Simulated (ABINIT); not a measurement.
# Aluminum (Fm-3m): electron-phonon coupling

Aim: phonons of metallic Aluminum (Fm-3m) and how strongly they couple to the electrons.

Program: ABINIT 10.8.3. Level of theory: DFT PBE, scalar-relativistic, plane waves, PseudoDojo norm-conserving pseudopotentials. Results are calculated unless marked as measured.

## Step 1: The starting structure

It takes space group Fm-3m (No. 225, cubic). Conventional cell: a = 4.050 Å, b = 4.050 Å, c = 4.050 Å, α = 90.00°, β = 90.00°, γ = 90.00°. Nearest to Al lie 12 Al at 2.86 Å.

Coordinates:

```cif
data_structure
_symmetry_space_group_name_H-M 'Fm-3m'
_symmetry_Int_Tables_number 225
_cell_length_a 4.0496
_cell_length_b 4.0496
_cell_length_c 4.0496
_cell_angle_alpha 90.000
_cell_angle_beta 90.000
_cell_angle_gamma 90.000
_cell_volume 66.41
loop_
_atom_site_label
_atom_site_type_symbol
_atom_site_symmetry_multiplicity
_atom_site_Wyckoff_symbol
_atom_site_fract_x
_atom_site_fract_y
_atom_site_fract_z
_atom_site_occupancy
Al1 Al 4 a 0.00000 0.00000 0.00000 1
```

## Step 2: A probe with smearing

A first run with smearing and empty bands tells whether the crystal has a gap, which decides between fixed occupations and smearing later on.

File probe.abi:

```
# ground state
tolvrs 1.0d-08
prtden 1
prtwf 1

# basis, mesh and filling
ecut 16.0
ngkpt 8 8 8
nshiftk 1
shiftk 0.0 0.0 0.0
istwfk *1
occopt 7
tsmear 0.005
nband 6
nstep 100
diemac 9.0
prtebands 0
prtgsr 0

# cell and atoms
acell 5.411243404 5.411243404 5.411243404
rprim 
    0.0 0.7071067812 0.7071067812
    0.7071067812 0.0 0.7071067812
    0.7071067812 0.7071067812 0.0
ntypat 1
znucl 13
natom 1
typat 1
xred 
    0.0 0.0 0.0
pp_dirpath "./pseudo"
pseudos "Al.upf"
```

Started as:

```
> OMP_NUM_THREADS=1 mpirun -n 2 abinit probe.abi > probe.log
```

Numbers of over 12 decimals in the logs are rounded to 6 here.

probe.abo, the main output file:

```text
[banners, grids, parts of the stress and lines that vanish by symmetry left out]
- input  file    -> probe.abi
- output file    -> probe.abo
- root for input  files -> probei
[...]
Symmetries : space group Fm -3 m (#225); Bravais cF (face-center cubic)
[...]
mpw =         360          nfft =        8000          nkpt =          29
[...]
== DATASET  1 ==================================================================
[...]
cutoff_energies: {ecut:  16.0, pawecutdg:  -1.0, }
[...]
ETOT  1  -2.316534    -2.317E+00 5.926E-02 5.851E-01
 ETOT  2  -2.317353    -8.193E-04 1.310E-03 1.641E-02
 ETOT  3  -2.317356    -3.139E-06 6.220E-04 1.330E-04
 ETOT  4  -2.317357    -3.741E-08 1.001E-03 3.362E-07
 ETOT  5  -2.317357    -5.798E-11 1.702E-03 2.392E-09
 At SCF step    5       vres2   =  2.39E-09 < tolvrs=  1.00E-08 =>converged.
[...]
sigma(1 1)=  2.90396420E-05  sigma(3 2)=  0.00000000E+00
  sigma(2 2)=  2.90396420E-05  sigma(3 1)=  0.00000000E+00
  sigma(3 3)=  2.90396420E-05  sigma(2 1)=  0.00000000E+00
[...]
convergence: {deltae: -5.798E-11, res2:  2.392E-09, residm:  1.702E-03, diffor: null, }
etotal    :  -2.31735651E+00
[...]
sigma(1 1)=  2.90396420E-05  sigma(3 2)=  0.00000000E+00
  sigma(2 2)=  2.90396420E-05  sigma(3 1)=  0.00000000E+00
  sigma(3 3)=  2.90396420E-05  sigma(2 1)=  0.00000000E+00
[...]
- sigma(1 1)=  8.54375765E-01  sigma(3 2)=  0.00000000E+00
- sigma(2 2)=  8.54375765E-01  sigma(3 1)=  0.00000000E+00
- sigma(3 3)=  8.54375765E-01  sigma(2 1)=  0.00000000E+00
[...]
fcart     -0.0000000000E+00 -0.0000000000E+00 -0.0000000000E+00
           strten      2.9039642013E-05  2.9039642013E-05  2.9039642013E-05
================================================================================

[key lines of the parts left out:]
pressure_GPa:  -8.5438E-01
```

It took 1.5 s on 2 MPI ranks of Intel Xeon 6975P-C (Granite Rapids), shared host; 2.5 s of CPU time.

Numbers from this step:

```
volume per atom   : 16.60 Å³
pressure          : -0.8544 GPa
gap on the k-mesh : 0 eV
```

No gap opens on this mesh, so smearing is kept; the printed pressure holds the stress of the finite basis too.

## Step 3: Relaxation

The harmonic expansion needs vanishing forces, and a free crystal bears no stress, so cell and atoms are brought to rest. Stress is more sensitive to the basis than forces are: the last 3 Ha under the cutoff are smoothed with ecutsm, and the cutoff is raised above that of the later runs.

File relax.abi:

```
# relaxation
ionmov 2
optcell 2
dilatmx 1.08
ntime 40
tolmxf 1.0d-05
tolvrs 1.0d-14
prtwf 0
prtden 0
chksymtnons 0

# basis, mesh and filling
ecut 21.0
ecutsm 3.0
ngkpt 12 12 12
nshiftk 1
shiftk 0.0 0.0 0.0
istwfk *1
occopt 7
tsmear 0.01
nband 6
nstep 100
diemac 1000000.0
prtebands 0
prtgsr 0

# cell and atoms
acell 5.411243404 5.411243404 5.411243404
rprim 
    0.0 0.7071067812 0.7071067812
    0.7071067812 0.0 0.7071067812
    0.7071067812 0.7071067812 0.0
ntypat 1
znucl 13
natom 1
typat 1
xred 
    0.0 0.0 0.0
pp_dirpath "./pseudo"
pseudos "Al.upf"
```

Started as:

```
> OMP_NUM_THREADS=1 mpirun -n 2 abinit relax.abi > relax.log
```

relax.abo, the main output file:

```text
[banners, grids, parts of the stress and lines that vanish by symmetry left out]
- input  file    -> relax.abi
- output file    -> relax.abo
- root for input  files -> relaxi
[...]
Symmetries : space group Fm -3 m (#225); Bravais cF (face-center cubic)
[...]
mpw =         661          nfft =       19683          nkpt =          72
[...]
== DATASET  1 ==================================================================
[...]
cutoff_energies: {ecut:  21.0, pawecutdg:  -1.0, }
[...]
ETOT  1  -2.317088    -2.317E+00 6.911E-02 1.368E+00
 ETOT  2  -2.318125    -1.038E-03 3.682E-03 6.500E-02
 ETOT  3  -2.318130    -4.782E-06 1.148E-03 5.161E-04
 ETOT  4  -2.318130    -5.832E-08 9.326E-04 1.968E-06
 ETOT  5  -2.318130    -2.412E-10 2.429E-04 1.967E-08
[...]
At SCF step    8       vres2   =  6.50E-16 < tolvrs=  1.00E-14 =>converged.
[...]
sigma(1 1)=  2.12868962E-05  sigma(3 2)=  0.00000000E+00
  sigma(2 2)=  2.12868962E-05  sigma(3 1)=  0.00000000E+00
  sigma(3 3)=  2.12868962E-05  sigma(2 1)=  0.00000000E+00
[...]
convergence: {deltae: -6.661E-15, res2:  6.500E-16, residm:  2.742E-05, diffor: null, }
etotal    :  -2.31813017E+00
[...]
ETOT  1  -2.318134    -2.318E+00 7.658E-03 2.519E-05
[...]
At SCF step    6       vres2   =  1.12E-15 < tolvrs=  1.00E-14 =>converged.
[...]
sigma(1 1)=  1.63016960E-05  sigma(3 2)=  0.00000000E+00
  sigma(2 2)=  1.63016960E-05  sigma(3 1)=  0.00000000E+00
  sigma(3 3)=  1.63016960E-05  sigma(2 1)=  0.00000000E+00
[...]
convergence: {deltae:  2.487E-14, res2:  1.123E-15, residm:  3.954E-06, diffor: null, }
etotal    :  -2.31813420E+00
[...]
ETOT  1  -2.318140    -2.318E+00 2.748E+01 2.641E-04
[...]
At SCF step    7       vres2   =  2.20E-17 < tolvrs=  1.00E-14 =>converged.
[...]
sigma(1 1)= -1.84309277E-07  sigma(3 2)=  0.00000000E+00
  sigma(2 2)= -1.84309277E-07  sigma(3 1)=  0.00000000E+00
  sigma(3 3)= -1.84309277E-07  sigma(2 1)=  0.00000000E+00
[...]
convergence: {deltae:  7.994E-15, res2:  2.201E-17, residm:  2.943E-04, diffor: null, }
etotal    :  -2.31813983E+00
[...]
ETOT  1  -2.318140    -2.318E+00 8.768E-08 3.315E-08
[...]
ETOT  4  -2.318140    -1.465E-14 4.076E-09 2.324E-14
 ETOT  5  -2.318140    -2.354E-14 8.070E-09 1.668E-16
 At SCF step    5       vres2   =  1.67E-16 < tolvrs=  1.00E-14 =>converged.
[...]
sigma(1 1)=  1.55331758E-09  sigma(3 2)=  0.00000000E+00
  sigma(2 2)=  1.55331758E-09  sigma(3 1)=  0.00000000E+00
  sigma(3 3)=  1.55331758E-09  sigma(2 1)=  0.00000000E+00
[...]
convergence: {deltae: -2.354E-14, res2:  1.668E-16, residm:  8.070E-09, diffor: null, }
etotal    :  -2.31813983E+00
[...]
At Broyd/MD step   4, gradients are converged :
[...]
sigma(1 1)=  1.55331758E-09  sigma(3 2)=  0.00000000E+00
  sigma(2 2)=  1.55331758E-09  sigma(3 1)=  0.00000000E+00
  sigma(3 3)=  1.55331758E-09  sigma(2 1)=  0.00000000E+00
[...]
- sigma(1 1)=  4.57001810E-05  sigma(3 2)=  0.00000000E+00
- sigma(2 2)=  4.57001810E-05  sigma(3 1)=  0.00000000E+00
- sigma(3 3)=  4.57001810E-05  sigma(2 1)=  0.00000000E+00
[...]
fcart     -0.0000000000E+00 -0.0000000000E+00 -0.0000000000E+00
           strten      1.5533175800E-09  1.5533175796E-09  1.5533175794E-09
================================================================================

[key lines of the parts left out:]
pressure_GPa:  -4.5700E-05
Total energy (etotal) [Ha]= -2.31813982660739E+00
```

Wall time 11 s (2 MPI ranks); 22 s of CPU time.

The steps of the relaxation:

```csv
step,energy less that of the first step (eV),largest force (eV/Å),volume (Å³)
1,0.0000,0.0000,16.60
2,-0.0001,0.0000,16.57
3,-0.0003,0.0000,16.47
4,-0.0003,0.0000,16.47
```

```csv
"conventional cell, symmetrised",before,after,change
a (Å),4.050,4.039,-0.3 %
b (Å),4.050,4.039,-0.3 %
c (Å),4.050,4.039,-0.3 %
volume (Å³/atom),16.60,16.47,-0.8 %
```

Final coordinates:

```cif
data_structure
_symmetry_space_group_name_H-M 'P 1'
_symmetry_Int_Tables_number 1
_cell_length_a 2.8558
_cell_length_b 2.8558
_cell_length_c 2.8558
_cell_angle_alpha 60.000
_cell_angle_beta 60.000
_cell_angle_gamma 60.000
_cell_volume 16.47
loop_
_atom_site_label
_atom_site_type_symbol
_atom_site_fract_x
_atom_site_fract_y
_atom_site_fract_z
_atom_site_occupancy
Al1 Al 0.00000 0.00000 0.00000 1
```

Read from the output:

* volume per atom: 16.47 Å³
* pressure: -4.57e-5 GPa

The volume changes by -0.8 % in this run and stands -0.8 % from the first cell.

## Step 4: Ground state

The response is built on these wavefunctions, so the potential is converged far more tightly than an energy would need. Smearing stays on, as the first look found no gap above 0.3 eV.

File gs.abi:

```
# ground state
tolvrs 1.0d-16
prtden 1
prtwf 1

# basis, mesh and filling
ecut 16.0
ngkpt 12 12 12
nshiftk 1
shiftk 0.0 0.0 0.0
istwfk *1
occopt 7
tsmear 0.01
nband 6
nstep 100
diemac 1000000.0
prtebands 0
prtgsr 0

# cell and atoms
acell 5.396704028 5.396704028 5.396704028
rprim 
    0.0 0.7071067812 0.7071067812
    0.7071067812 0.0 0.7071067812
    0.7071067812 0.7071067812 0.0
ntypat 1
znucl 13
natom 1
typat 1
xred 
    0.0 0.0 0.0
pp_dirpath "./pseudo"
pseudos "Al.upf"
```

Started as:

```
> OMP_NUM_THREADS=1 mpirun -n 2 abinit gs.abi > gs.log
```

gs.abo, the main output file:

```text
[banners, grids, parts of the stress and lines that vanish by symmetry left out]
- input  file    -> gs.abi
- output file    -> gs.abo
- root for input  files -> gsi
[...]
Symmetries : space group Fm -3 m (#225); Bravais cF (face-center cubic)
[...]
mpw =         347          nfft =        8000          nkpt =          72
[...]
== DATASET  1 ==================================================================
[...]
cutoff_energies: {ecut:  16.0, pawecutdg:  -1.0, }
[...]
ETOT  1  -2.317122    -2.317E+00 1.014E-01 5.893E-01
 ETOT  2  -2.318020    -8.979E-04 3.890E-03 2.294E-02
 ETOT  3  -2.318024    -4.254E-06 2.934E-03 2.486E-04
 ETOT  4  -2.318025    -6.958E-08 8.280E-04 6.923E-07
 ETOT  5  -2.318025    -1.347E-10 3.867E-04 7.051E-09
 ETOT  6  -2.318025    -1.950E-12 9.405E-05 2.139E-11
 ETOT  7  -2.318025    -9.770E-15 4.353E-05 7.787E-14
 ETOT  8  -2.318025    -3.997E-15 3.397E-05 1.323E-16
 ETOT  9  -2.318025     5.329E-15 9.634E-06 3.055E-19
 At SCF step    9       vres2   =  3.06E-19 < tolvrs=  1.00E-16 =>converged.
[...]
sigma(1 1)=  6.75743307E-06  sigma(3 2)=  0.00000000E+00
  sigma(2 2)=  6.75743307E-06  sigma(3 1)=  0.00000000E+00
  sigma(3 3)=  6.75743307E-06  sigma(2 1)=  0.00000000E+00
[...]
convergence: {deltae:  5.329E-15, res2:  3.055E-19, residm:  9.634E-06, diffor: null, }
etotal    :  -2.31802451E+00
[...]
sigma(1 1)=  6.75743307E-06  sigma(3 2)=  0.00000000E+00
  sigma(2 2)=  6.75743307E-06  sigma(3 1)=  0.00000000E+00
  sigma(3 3)=  6.75743307E-06  sigma(2 1)=  0.00000000E+00
[...]
- sigma(1 1)=  1.98810545E-01  sigma(3 2)=  0.00000000E+00
- sigma(2 2)=  1.98810545E-01  sigma(3 1)=  0.00000000E+00
- sigma(3 3)=  1.98810545E-01  sigma(2 1)=  0.00000000E+00
[...]
fcart     -0.0000000000E+00 -0.0000000000E+00 -0.0000000000E+00
           strten      6.7574330734E-06  6.7574330734E-06  6.7574330734E-06
================================================================================

[key lines of the parts left out:]
pressure_GPa:  -1.9881E-01
```

Elapsed: 2.3 s, on 2 MPI ranks; 4.1 s of CPU time.

Numbers from this step:

| Property | Result |
| --- | --- |
| pressure | -0.1988 GPa |

The cell stands at -0.20 GPa: the relaxation ran with a smoothed and higher cutoff, and the difference is a stress of the finite basis.

(Continued in part 2 of 5.)

[Host names and launcher messages were left out of these logs when they were recorded.]

[Logs are printed without paths, hosts, clocks, repeated set-up lines and the standing remarks that a program may print on its own settings, such as how far it seeks lower states.]

[Hosts, paths, dates, database ids (printed as entryN), source tags and the programs' standing remarks are cut or masked in the printed files.]
